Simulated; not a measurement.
**Lattice dynamics of LaGe2Pd2 (I4/mmm)**

Task: relax LaGe2Pd2 (I4/mmm), then find its harmonic phonons.

Program: an electronic-structure code. Level of theory: DFT PBEsol, scalar-relativistic, plane waves, PAW. Results are calculated unless marked as measured.

### Step 1. Starting point

Symmetry: I4/mmm, No. 139, tetragonal system. The conventional cell has a = 4.390 Å, b = 4.390 Å, c = 10.104 Å, α = 90.00°, β = 90.00°, γ = 90.00°. Nearest to La lie 8 Pd at 3.35 Å and 8 Ge at 3.35 Å. Nearest to Ge lie 1 Ge at 2.51 Å and 4 Pd at 2.54 Å and 4 La at 3.35 Å. Nearest to Pd lie 4 Ge at 2.54 Å and 4 Pd at 3.10 Å and 4 La at 3.35 Å. Farther neighbours are not listed.

### Step 2. Bringing the structure to rest

The cell and atoms are relaxed, since residual forces and stress would shift the frequencies.

File input.yaml:

```yaml
crystal:
  lattice:
    - [-2.1947805188, 2.1947805188, 5.0520389675]
    - [2.1947805188, -2.1947805188, 5.0520389675]
    - [2.1947805188, 2.1947805188, -5.0520389675]
  atoms:
    - { symbol: La, position: [0.0, 0.0, 0.0] }
    - { symbol: Ge, position: [0.62413204, 0.62413204, 0.0] }
    - { symbol: Ge, position: [0.37586796, 0.37586796, 0.0] }
    - { symbol: Pd, position: [0.25, 0.75, 0.5] }
    - { symbol: Pd, position: [0.75, 0.25, 0.5] }
kpoints:
  mp_grid: { grid: [10, 10, 10] }
hamiltonian:
  xc: pbesol
scf:
  occupations: { method: gaussian, width: 0.1 }
output:
  forces: true
  stress: true
  eigenvalues: true
relax:
  adjacent_minimum: "off"
  f_tol: 0.005
  max_steps: 80
  cell: { stress_tol: 0.05 }
```

Command:

```console
> dft run input.yaml --threads 16 --pin off --max-ram 61440MiB --backend cuda --events-out ev --progress --plain --runs-dir out
```

Numbers of over 12 decimals in the logs are rounded to 6 here.

What it wrote:

```text
Engine: dft, aarch64-unknown-linux-gnu
Pseudopotentials: kind: paw
Pseudopotential: La, paw, valence charge 11, recommended cutoff 420 eV (normal), La.paw
Pseudopotential: Ge, paw, valence charge 14, recommended cutoff 420 eV (normal), Ge.paw
Pseudopotential: Pd, paw, valence charge 18, recommended cutoff 420 eV (normal), Pd.paw
Functional definition: PBEsol
  exchange = pbesol_x
  correlation = pbesol_c
device memory: the entry about to start is reckoned to put 7.7 GiB on a device that reports 182.5 GiB free
GPU FFT provider: cuFFT
GPU libraries: cuBLAS 13.8.1, cuFFT 12.4.0, cuSOLVER 12.3.2
GPU matrix products: emulated (plane waves: as basis.precision tells), large ones in fixed point in workspaces of 1.00 GiB
Crystal: 5 atoms, lattice volume = 97.344 Å³
Basis set: ecut = 420 eV, 1929 PW (Γ), exchange–correlation on 80×80×80 points (8 copies of the dense FFT grid, shifted against one another)
Bands: 45, of which v1, the nominal top of the filled ones, is band 38 counted from 1 (37 counted from 0)
Symmetry: 16 space group operations
Space group: I4/mmm (ITA 139), of the structure as read, at distance tolerance 4.6e-5 Å
k-points: 102 of 1000
Non-local potential: La, projectors of the file, l = 0: 3, l = 1: 2, l = 2: 2, l = 3: 3
Non-local potential: Ge, projectors of the file, l = 0: 2, l = 1: 2, l = 2: 3, l = 3: 1
Non-local potential: Pd, projectors of the file, l = 0: 2, l = 1: 2, l = 2: 2, l = 3: 1
PAW form: soft (Blöchl's): semilocal exchange-correlation on the pseudo side does not see the compensation charge
PAW frozen core: La, regenerated for the run's functional, and the local potential with it (the file was generated under x = pbe(κ = 0.804, μ = 0.219515), c = pbe(β = 0.066725))
PAW frozen core: Ge, regenerated for the run's functional, and the local potential with it (the file was generated under x = pbe(κ = 0.804, μ = 0.219515), c = pbe(β = 0.066725))
PAW frozen core: Pd, regenerated for the run's functional, and the local potential with it (the file was generated under x = pbe(κ = 0.804, μ = 0.219515), c = pbe(β = 0.066725))
PAW one-centre angular grid: La, 590 points (default); XC on 64 Gauss nodes
PAW one-centre angular grid: Ge, 590 points (default); XC on 64 Gauss nodes
PAW one-centre angular grid: Pd, 590 points (default); XC on 64 Gauss nodes
Initial density: superposition of atomic densities (neutral atoms: chi_scale 0, normalization atom), corrected by the library's trained network
Initial wavefunctions: pseudopotential atomic-orbital guess
GPU buffer pool allocated for 64000 grid points (all kernels)
GPU transforms: local potential and band sums: pruned to the plane-wave sphere, on 40×40×40
Functional: x = pbesol(κ = 0.804, μ = 0.123457), c = pbesol(β = 0.046)
SCF iter   1: F=—  HF=-28485.991287 eV  |F-HF|=—  |Δ(HF+E_count)|=         —  Δρ=5.47e-3  dr2=3.08e-2  ethr=1.77e-3  ⟨swp⟩=5.7  Hψ=15795  notcnv=0
preconditioner: auto → Kerker (q_TF=auto, 2.612 Å⁻¹)  [metal: Δε(μ)=0.021 eV  Ē_g=14.008 eV  σ=0.100 eV  W_gap=0.12  n_scr=32 (ndim 8)  ℏωp=28.4 eV  f_vac=0.000  D(μ)=2.91/eV (n_scr^D=14)]
SCF iter   2: F=—  HF=-28485.985304 eV  |F-HF|=—  |Δ(HF+E_count)|=   5.98e-3  Δρ=1.60e-3  dr2=2.35e-3  ethr=4.10e-5  ⟨swp⟩=2.0  Hψ=9208  notcnv=0
SCF iter   3: F=—  HF=-28485.985343 eV  |F-HF|=—  |Δ(HF+E_count)|=   3.94e-5  Δρ=9.25e-4  dr2=7.36e-4  ethr=3.13e-6  ⟨swp⟩=2.2  Hψ=6496  notcnv=0
SCF iter   4: F=—  HF=-28485.985378 eV  |F-HF|=—  |Δ(HF+E_count)|=   3.51e-5  Δρ=1.46e-4  dr2=2.79e-5  ethr=9.81e-7  ⟨swp⟩=2.0  Hψ=7243  notcnv=0
SCF iter   5: F=—  HF=-28485.985283 eV  |F-HF|=—  |Δ(HF+E_count)|=   9.46e-5  Δρ=7.69e-5  dr2=9.16e-6  ethr=3.72e-8  ⟨swp⟩=2.0  Hψ=8098  notcnv=0
SCF iter   6: F=—  HF=-28485.985283 eV  |F-HF|=—  |Δ(HF+E_count)|=   8.22e-7  Δρ=2.35e-5  dr2=1.09e-6  ethr=1.22e-8  ⟨swp⟩=2.0  Hψ=7396  notcnv=0
SCF iter   7: F=—  HF=-28485.985282 eV  |F-HF|=—  |Δ(HF+E_count)|=   3.55e-7  Δρ=9.24e-6  dr2=1.03e-7  ethr=1.45e-9  ⟨swp⟩=2.4  Hψ=7807  notcnv=0
SCF iter   8: F=-28485.985282 eV  HF=-28485.985282 eV  |F-HF|=1.21e-9  |Δ(HF+E_count)|=   6.88e-8  Δρ=1.50e-6  dr2=2.97e-9  ethr=1.33e-10  ⟨swp⟩=5.5  Hψ=18693  notcnv=0
SCF 1 converged in 8 iterations: F = -28485.985282 eV  dr2 = 2.97e-9
  greatest PAW one-centre occupation: 0.999 electrons in one spin orbital (limit 2), on the Pd atom at site 4 (counted from 0), in its partial waves of l = 0
relax step   1: F+E_penalty+E_count = -28485.98528223 eV  Δ(F+E_penalty+E_count) = +0.000e0 eV  max|allowed force component| = 1.503e-1 eV/Å  Δτ_max = 0.0000 Å  P = -3.089 GPa  Ω = 97.344 Å³  (8 SCF iters, dr2 threshold 1.00e-7 eV, accepted)
device memory: the entry about to start is reckoned to put 7.5 GiB (of the 7.7 GiB reckoned in all, the device holds 0.2 GiB already) on a device that reports 182.3 GiB free
GPU FFT provider: cuFFT
GPU libraries: cuBLAS 13.8.1, cuFFT 12.4.0, cuSOLVER 12.3.2
GPU matrix products: emulated (plane waves: as basis.precision tells), large ones in fixed point in workspaces of 1.00 GiB
Crystal: 5 atoms, lattice volume = 93.636 Å³
Basis set: ecut = 420 eV, 1825 PW (Γ), exchange–correlation on 80×80×80 points (8 copies of the dense FFT grid, shifted against one another)
Initial density: handed on by an earlier stage of this run
Initial wavefunctions: those handed on with the density
GPU buffer pool allocated for 64000 grid points (all kernels)
GPU transforms: local potential and band sums: pruned to the plane-wave sphere, on 40×40×40
iter 1 solved again at ethr=3.47e-4 eV; its pass at ethr=3.10e-3 eV (dr2=2.60e-1 eV) is discarded
SCF iter   1: F=—  HF=-28486.048603 eV  |F-HF|=—  |Δ(HF+E_count)|=         —  Δρ=1.07e-2  dr2=2.61e-1  ethr=3.47e-4  ⟨swp⟩=1.0  Hψ=22771  notcnv=0
preconditioner: auto → Kerker (q_TF=auto, 2.629 Å⁻¹)  [metal: Δε(μ)=0.011 eV  Ē_g=14.094 eV  σ=0.100 eV  W_gap=0.06  n_scr=32 (ndim 8)  ℏωp=29.0 eV  f_vac=0.000  D(μ)=2.85/eV (n_scr^D=14)]
SCF iter   2: F=—  HF=-28486.012813 eV  |F-HF|=—  |Δ(HF+E_count)|=   3.58e-2  Δρ=4.11e-3  dr2=1.85e-2  ethr=3.47e-4  ⟨swp⟩=2.0  Hψ=6637  notcnv=0
SCF iter   3: F=—  HF=-28486.009397 eV  |F-HF|=—  |Δ(HF+E_count)|=   3.42e-3  Δρ=1.87e-3  dr2=9.70e-3  ethr=2.47e-5  ⟨swp⟩=2.5  Hψ=8697  notcnv=0
SCF iter   4: F=—  HF=-28486.007241 eV  |F-HF|=—  |Δ(HF+E_count)|=   2.16e-3  Δρ=3.95e-4  dr2=2.79e-4  ethr=1.29e-5  ⟨swp⟩=2.0  Hψ=6452  notcnv=0
SCF iter   5: F=—  HF=-28486.007266 eV  |F-HF|=—  |Δ(HF+E_count)|=   2.46e-5  Δρ=1.92e-4  dr2=3.83e-5  ethr=3.72e-7  ⟨swp⟩=2.0  Hψ=8119  notcnv=0
[...]
preconditioner: auto → Kerker (q_TF=auto, 2.624 Å⁻¹)  [metal: Δε(μ)=0.016 eV  Ē_g=14.215 eV  σ=0.100 eV  W_gap=0.09  n_scr=32 (ndim 8)  ℏωp=28.8 eV  f_vac=0.000  D(μ)=2.82/eV (n_scr^D=14)]
SCF iter   2: F=—  HF=-28486.012817 eV  |F-HF|=—  |Δ(HF+E_count)|=   3.37e-3  Δρ=1.26e-3  dr2=2.00e-3  ethr=3.31e-5  ⟨swp⟩=2.0  Hψ=6059  notcnv=0
SCF iter   3: F=—  HF=-28486.012666 eV  |F-HF|=—  |Δ(HF+E_count)|=   1.51e-4  Δρ=5.96e-4  dr2=1.02e-3  ethr=2.66e-6  ⟨swp⟩=2.2  Hψ=8300  notcnv=0
SCF iter   4: F=—  HF=-28486.012481 eV  |F-HF|=—  |Δ(HF+E_count)|=   1.85e-4  Δρ=1.22e-4  dr2=2.16e-5  ethr=1.37e-6  ⟨swp⟩=2.0  Hψ=6080  notcnv=0
SCF iter   5: F=—  HF=-28486.012267 eV  |F-HF|=—  |Δ(HF+E_count)|=   2.14e-4  Δρ=5.07e-5  dr2=2.88e-6  ethr=2.88e-8  ⟨swp⟩=2.0  Hψ=8143  notcnv=0
SCF iter   6: F=—  HF=-28486.012265 eV  |F-HF|=—  |Δ(HF+E_count)|=   1.72e-6  Δρ=2.27e-5  dr2=6.26e-7  ethr=6.67e-10  ⟨swp⟩=7.1  Hψ=26366  notcnv=0
SCF iter   7: F=-28486.012265 eV  HF=-28486.012265 eV  |F-HF|=1.39e-8  |Δ(HF+E_count)|=   1.04e-7  Δρ=4.44e-6  dr2=3.04e-8  ethr=6.67e-10  ⟨swp⟩=5.1  Hψ=23305  notcnv=0
SCF 3 converged in 7 iterations: F = -28486.012265 eV  dr2 = 3.04e-8
  greatest PAW one-centre occupation: 0.999 electrons in one spin orbital (limit 2), on the Pd atom at site 3 (counted from 0), in its partial waves of l = 0
relax step   3: F+E_penalty+E_count = -28486.01226502 eV  Δ(F+E_penalty+E_count) = -5.021e-3 eV  max|allowed force component| = 1.192e-2 eV/Å  Δτ_max = 0.0006 Å  P = -0.061 GPa  Ω = 94.813 Å³  energy of the carried Pulay correction = +4.694e-4 eV  (7 SCF iters, dr2 threshold 5.00e-7 eV, accepted)
[...]
relax step   4: F+E_penalty+E_count = -28486.01232248 eV  Δ(F+E_penalty+E_count) = -5.746e-5 eV  max|allowed force component| = 5.649e-3 eV/Å  Δτ_max = 0.0002 Å  P = +0.002 GPa  Ω = 94.764 Å³  energy of the carried Pulay correction = +4.786e-4 eV  (5 SCF iters, dr2 threshold 2.88e-8 eV, accepted)
[...]
relax step   5: F+E_penalty+E_count = -28486.01231799 eV  Δ(F+E_penalty+E_count) = +4.491e-6 eV  max|allowed force component| = 1.204e-2 eV/Å  Δτ_max = 0.0011 Å  P = +0.002 GPa  Ω = 94.779 Å³  energy of the carried Pulay correction = +4.758e-4 eV  (5 SCF iters, dr2 threshold 1.99e-9 eV, rejected (line search))
[...]
relax step   6: F+E_penalty+E_count = -28486.01232830 eV  Δ(F+E_penalty+E_count) = -5.821e-6 eV  max|allowed force component| = 1.184e-3 eV/Å  Δτ_max = 0.0002 Å  P = +0.003 GPa  Ω = 94.767 Å³  energy of the carried Pulay correction = +4.781e-4 eV  (8 SCF iters, accepted)
device memory: the entry about to start is reckoned to put 7.6 GiB on a device that reports 182.5 GiB free
GPU FFT provider: cuFFT
GPU libraries: cuBLAS 13.8.1, cuFFT 12.4.0, cuSOLVER 12.3.2
GPU matrix products: emulated (plane waves: as basis.precision tells), large ones in fixed point in workspaces of 1.00 GiB
Initial wavefunctions: pseudopotential atomic-orbital guess (no wavefunctions were taken with the density)
GPU buffer pool allocated for 64000 grid points (all kernels)
GPU transforms: local potential and band sums: pruned to the plane-wave sphere, on 40×40×40
iter 1 solved again at ethr=1.74e-8 eV; its pass at ethr=3.10e-3 eV (dr2=1.31e-5 eV) is discarded
SCF iter   1: F=—  HF=-28486.011809 eV  |F-HF|=—  |Δ(HF+E_count)|=         —  Δρ=3.29e-5  dr2=1.86e-7  ethr=1.74e-8  ⟨swp⟩=4.0  Hψ=31983  notcnv=0
preconditioner: auto → Kerker (q_TF=auto, 2.624 Å⁻¹)  [metal: Δε(μ)=0.004 eV  Ē_g=14.174 eV  σ=0.100 eV  W_gap=0.02  n_scr=32 (ndim 8)  ℏωp=28.8 eV  f_vac=0.000  D(μ)=2.75/eV (n_scr^D=14)]
SCF iter   2: F=—  HF=-28486.011820 eV  |F-HF|=—  |Δ(HF+E_count)|=   1.05e-5  Δρ=1.89e-5  dr2=1.09e-7  ethr=2.48e-10  ⟨swp⟩=2.0  Hψ=8431  notcnv=0
SCF iter   3: F=—  HF=-28486.011820 eV  |F-HF|=—  |Δ(HF+E_count)|=   1.69e-8  Δρ=6.22e-6  dr2=1.09e-8  ethr=1.45e-10  ⟨swp⟩=2.2  Hψ=6457  notcnv=0
SCF iter   4: F=—  HF=-28486.011820 eV  |F-HF|=—  |Δ(HF+E_count)|=   1.70e-9  Δρ=1.02e-6  dr2=6.95e-10  ethr=1.46e-11  ⟨swp⟩=2.0  Hψ=8338  notcnv=0
SCF iter   5: F=—  HF=-28486.011820 eV  |F-HF|=—  |Δ(HF+E_count)|=  2.47e-10  Δρ=4.54e-7  dr2=2.37e-10  ethr=1.00e-12  ⟨swp⟩=2.0  Hψ=8303  notcnv=0
SCF iter   6: F=-28486.011820 eV  HF=-28486.011820 eV  |F-HF|=3.64e-12  |Δ(HF+E_count)|=  4.37e-11  Δρ=1.22e-7  dr2=1.43e-11  ethr=1.00e-12  ⟨swp⟩=4.1  Hψ=21153  notcnv=0
SCF 7 converged in 6 iterations: F = -28486.011820 eV  dr2 = 1.43e-11
relax step   7: F+E_penalty+E_count = -28486.01181953 eV  Δ(F+E_penalty+E_count) = +5.088e-4 eV  max|allowed force component| = 1.129e-3 eV/Å  Δτ_max = 0.0000 Å  P = +0.008 GPa  Ω = 94.767 Å³  stress off target by 3.70e-2 GPa  SCF on the basis re-selected at this cell (its energy is not comparable with the rows above)  (6 SCF iters)
basis re-selected at this cell: Δ(F+E_penalty+E_count) = +5.088e-4 eV, ΔP = +0.005 GPa vs the last step (what re-selecting the basis moved, of the pressure what is left beyond the Pulay correction that the steps carried, after the strain that the cell walked since its last selection, with what the two solves' SCF thresholds leave and, on support functions, any second-order correction that the steps lacked; it is no m [...]
SCF converged after 6 iterations
Free energy (F): -28486.011820 eV
Harris-Foulkes:  -28486.011820 eV  (|F-HF|=3.64e-12)
Internal energy: -28485.998050 eV  (E = F + TS)
E sigma→0 (E₀):  -28486.004935 eV
Entropy (-TS):   -0.013769 eV (-2.754 meV/atom)
Fermi energy:    14.903682 eV
--- Per-component energies (eV) ---
  E_band       = -587.217769
  E_kinetic    = 1447.345117
  E_local      = -9784.032424  (includes V_loc(G=0)·N_el)
  E_nonlocal   = 1375.581281
  E_hartree    = 4215.691159
  E_xc         = -627.081886
  E_vxc        = -703.652094  (∫ρ·V_xc dr)
  E_paw        = -16658.299503  (= ΣΔE_a)
  E_vpaw       = -1353.843265  (= ΣTr[D̂ρ^β])
  E_aug_tail   = 0.000929  (compensation charges beyond the density's cutoff)
  E_ewald      = -8457.813155
  E_core_change = 2.610430  (= ΣΔE_core)
  E_smearing   = -0.013769  (= −TS)
  E_closure    = -0.000000  (closes the sum)
  Σ components = -28486.011820   (vs F -28486.011820, Δ=0.00e0)
--- Forces (eV/Å), atoms counted from 1 ---
  atom   1  La     0.00000000    -0.00000000    -0.00000000
  atom   2  Ge     0.00000000    -0.00000000     0.00112857
  atom   3  Ge     0.00000000     0.00000000    -0.00112857
  atom   4  Pd     0.00000000    -0.00000000     0.00000000
  atom   5  Pd     0.00000000    -0.00000000     0.00000000
  max |Σ_I F_I| component: 9.02e-17 eV/Å
--- Stress (GPa, compression-positive) ---
       -0.006626      -0.000000      -0.000000
       -0.000000      -0.006626       0.000000
       -0.000000       0.000000       0.037031
  P = ⅓ Tr σ = 0.0079 GPa (0.079 kbar)
--- Band table (eV; the first three rows and the last of 102) ---
  k-point 0: bands = [... 34 lower, 13.5562, 13.6381, 13.6381, 14.5839, 16.0435, 16.0435, 16.9493, 17.1682, ... 3 higher]
  k-point 1: bands = [... 34 lower, 12.8487, 13.9023, 14.1065, 14.4743, 15.4834, 16.3310, 17.0578, 17.1792, ... 3 higher]
  k-point 2: bands = [... 34 lower, 12.6507, 14.2761, 14.3338, 14.3494, 14.9067, 16.7855, 17.2017, 17.2081, ... 3 higher]
  k-point 101: bands = [... 34 lower, 14.0998, 14.0998, 15.6291, 15.7248, 16.9051, 16.9588, 17.0490, 17.0490, ... 3 higher]
--- Relaxed structure (6 steps of the walk, 5 accepted, 1 SCFs on fresh bases) ---
  F+E_penalty+E_count = -28486.01181953 eV   max|allowed force component| = 1.129e-3 eV/Å   (the final SCF, on the basis selected at the relaxed cell)
  cell:  # Å, volume = 94.7669 Å³
    - [-2.168291, 2.168291, 5.039202]
    - [2.168291, -2.168291, 5.039202]
    - [2.168291, 2.168291, -5.039202]
  atoms:
    - { symbol: La, position: [0, 0, 0] }
    - { symbol: Ge, position: [0.623873, 0.623873, 0] }
    - { symbol: Ge, position: [0.376127, 0.376127, 0] }
    - { symbol: Pd, position: [0.25, 0.75, 0.5] }
    - { symbol: Pd, position: [0.75, 0.25, 0.5] }
```

It took 5.9 s on 1 × NVIDIA GB200 with 16 threads of Arm Neoverse V2, shared host; peak memory 1.2 GiB.

The steps of the relaxation:

```tsv
step	energy less that of the first step (eV)	largest force component (eV/Å)	pressure (GPa)	volume (Å³)
1	0.0000	0.1503	-3.09	97.34
2	-0.0220	0.0501	1.52	93.64
3	-0.0270	0.0119	-0.06	94.81
4	-0.0270	0.0056	0.00	94.76
5	-0.0270	0.0120	0.00	94.78
6	-0.0270	0.0012	0.00	94.77
7*	-0.0265	0.0011	0.01	94.77
```

Relaxation steps marked * repeat the geometry before them on a plane-wave basis chosen anew for their cell, so energy and pressure can jump there. Relaxation step 5 was tried and not accepted.

The run keeps the 16 symmetry operations that it works with, so distortions that break them were not tested.

```tsv
conventional cell, symmetrised	before	after	change
a (Å)	4.390	4.337	-1.2 %
b (Å)	4.390	4.337	-1.2 %
c (Å)	10.104	10.078	-0.3 %
volume (Å³/atom)	19.47	18.95	-2.6 %
```

Final coordinates:

```cif
data_structure
_symmetry_space_group_name_H-M 'P 1'
_symmetry_Int_Tables_number 1
_cell_length_a 5.8989
_cell_length_b 5.8989
_cell_length_c 5.8989
_cell_angle_alpha 136.867
_cell_angle_beta 136.867
_cell_angle_gamma 62.642
_cell_volume 94.77
loop_
_atom_site_label
_atom_site_type_symbol
_atom_site_fract_x
_atom_site_fract_y
_atom_site_fract_z
_atom_site_occupancy
La1 La 0.00000 0.00000 0.00000 1
Ge2 Ge 0.62387 0.62387 0.00000 1
Ge3 Ge 0.37613 0.37613 0.00000 1
Pd4 Pd 0.25000 0.75000 0.50000 1
Pd5 Pd 0.75000 0.25000 0.50000 1
```

Numbers from this step:

```yaml
pressure: 0.007926 GPa
volume_per_atom: 18.95 Å³
gap_on_the_k_mesh: 0 eV
```

In this step the volume went from 19.47 to 18.95 Å³/atom.

### Step 3. Tight relaxation

Phonons need a cell at rest on their own settings, so the relaxation is repeated with tight tolerances on forces and stress on the k mesh and occupations of the first response run.

File input.yaml:

```yaml
crystal:
  lattice:
    - [-2.168290959, 2.168290959, 5.0392022138]
    - [2.168290959, -2.168290959, 5.0392022138]
    - [2.168290959, 2.168290959, -5.0392022138]
  atoms:
    - { symbol: La, position: [0.0, 0.0, 0.0] }
    - { symbol: Ge, position: [0.6238734972, 0.6238734972, 0.0] }
    - { symbol: Ge, position: [0.3761265028, 0.3761265028, 0.0] }
    - { symbol: Pd, position: [0.25, 0.75, 0.5] }
    - { symbol: Pd, position: [0.75, 0.25, 0.5] }
kpoints:
  mp_grid: { grid: [12, 12, 12] }
hamiltonian:
  xc: pbesol
scf:
  occupations: { method: methfessel_paxton, width: 0.15 }
output:
  forces: true
  stress: true
  eigenvalues: true
relax:
  adjacent_minimum: "off"
  f_tol: 0.001
  max_steps: 60
  cell: { stress_tol: 0.01 }
```

What it wrote:

```text
[...]
GPU FFT provider: cuFFT
GPU libraries: cuBLAS 13.8.1, cuFFT 12.4.0, cuSOLVER 12.3.2
[...]
Crystal: 5 atoms, lattice volume = 94.767 Å³
Basis set: ecut = 420 eV, 1833 PW (Γ), exchange–correlation on 80×80×80 points (8 copies of the dense FFT grid, shifted against one another)
[...]
cell:  # Å, volume = 94.7686 Å³
    - [-2.167957, 2.167957, 5.040844]
    - [2.167957, -2.167957, 5.040844]
    - [2.167957, 2.167957, -5.040844]
  atoms:
    - { symbol: La, position: [0, 0, 0] }
    - { symbol: Ge, position: [0.623787, 0.623787, 0] }
    - { symbol: Ge, position: [0.376213, 0.376213, 0] }
    - { symbol: Pd, position: [0.25, 0.75, 0.5] }
    - { symbol: Pd, position: [0.75, 0.25, 0.5] }
[key lines of the parts left out:]
SCF converged after 5 iterations
Free energy (F): -28486.003399 eV
Fermi energy:    14.886052 eV
P = ⅓ Tr σ = 0.0060 GPa (0.060 kbar)
```

Elapsed: 5.2 s, on 1 × NVIDIA GB200 with 16 threads; peak memory 1.1 GiB.

Little changed from the start: no atom moved by 0.005 Å and no cell edge by 0.1 %.

Numbers from this step:

* pressure: 0.005990 GPa

The largest force component left is 0.35 meV/Å and the pressure is 0.006 GPa, within the tolerances set. The cell now holds 18.95 Å³/atom.

(Continued in part 2 of 2.)

[Logs are printed without paths, hosts, clocks, repeated set-up lines and the standing remarks that a program may print on its own settings, such as how far it seeks lower states.]

[Hosts, paths, dates, database ids (printed as entryN), source tags and the programs' standing remarks are cut or masked in the printed files.]
